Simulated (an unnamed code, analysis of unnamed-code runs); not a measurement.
# Li5SbO5 (hole on O): energy with the carrier kept on the first site against fraction of the hop, fitted and tested on a withheld row

System: Li5SbO5 (hole on O), 40 Li, 8 Sb and 40 O in the cell. Cell as run: a = 10.475, b = 10.475, c = 11.598 Å, angles 107.4, 107.4, 45.2°, 88 atoms. From the study “Moving an added hole between O sites in Li5SbO5 (C2/m)”.

Method: energies of the points on the straight line between the two relaxed structures, PBEsol+U (O p 7.0 eV); PAW set soft_1 (analysis of the unnamed code runs 0.2.0). Settings shared by all rows: cutoff 420 eV, 1×1×1 k-mesh, smearing width 0.01 eV. The cell carries charge +1 in a uniform background. The top lies between computed points: the barrier is read where straight lines through the two branches cross, near a fraction of 0.42. A straight line need not be the lowest path, so the true barrier at this U can be lower, or higher if the ends can still break their symmetry. What this leaves open: sampling at the zone centre alone can move energies of charged and open-shell states by tenths of an eV or more in cells of this size; the images are only 8.1 Å apart; gap and trapping depend on the U chosen (O p 7.0 eV); spin–orbit coupling, which can matter with heavy atoms, is left out.

Atoms on the straight line between the two relaxed structures; the second site's minimum lies at -0.424 eV.

Computed values, one withheld:

| fraction of the hop | energy with the carrier kept on the first site (eV) |
| --- | --- |
| 0 | 0.000 |
| 0.125 | 0.043 |
| 0.25 | 0.173 |
| 0.375 | ? |
| 0.5 | 0.686 |
| 0.625 | 1.066 |

**Question.** Choose a law, fit it, and give the withheld energy with the carrier kept on the first site (fraction of the hop = 0.375).

**Law.** A carrier kept on its first site sees a nearly harmonic surface as the atoms move towards the structure of the second site, so its energy rises as λ x² from the minimum, with a cubic term for anharmonicity. In symbols, E = c2 x² + c3 x³, with energy with the carrier kept on the first site in eV.

**Fit.** Least squares on 4 rows gives c2 = 2.79809 and c3 = -0.11016.

```csv
fraction of the hop,computed,fit,computed − fit
0.125,0.043,0.0435,-0.0005
0.25,0.173,0.1732,-0.0002
0.5,0.686,0.6858,0.0002
0.625,1.066,1.0661,-0.0001
```

Carried on to x = 1 the fit gives c2 + c3 = 2.69 eV, an estimate of the reorganisation energy beyond the rows computed; at x = 1/2 it gives 0.686 eV.

**Prediction.** At fraction of the hop = 0.375 the law predicts 0.3877 eV. The computed value is 0.388 eV, within one unit of its last digit of the prediction. The row lies between fitted rows, so this is an interpolation. The miss is of the size of the rounding of the printed values.

Measured cost of this study's runs, whether or not they are used above (unnamed code, Li5SbO5, 88 atoms, k-mesh 1×1×1, cutoff 420 eV), all on 8 threads of Arm Neoverse V2, shared host:

| run | level | charge | runs | wall time |
| --- | --- | --- | --- | --- |
| relaxation of atoms | PBEsol+U | 0 | 1 | 16 s |
| relaxation of atoms | PBEsol+U, spin-polarised | +1 | 2 | 58 to 67 s each |
| SCF, from a saved state | PBEsol+U, spin-polarised | +1 | 10 | 12 to 13 s each |
| SCF | PBEsol+U, spin-polarised | +1 | 1 | 13 s |

Each time is that of one step. Some steps read the files of earlier runs, which need not all be listed here.

[Logs are printed without paths, hosts, clocks, repeated set-up lines and the standing remarks that a program may print on its own settings, such as how far it seeks lower states.]

[Hosts, paths, dates, database ids (printed as entryN), source tags and the programs' standing remarks are cut or masked in the printed files.]
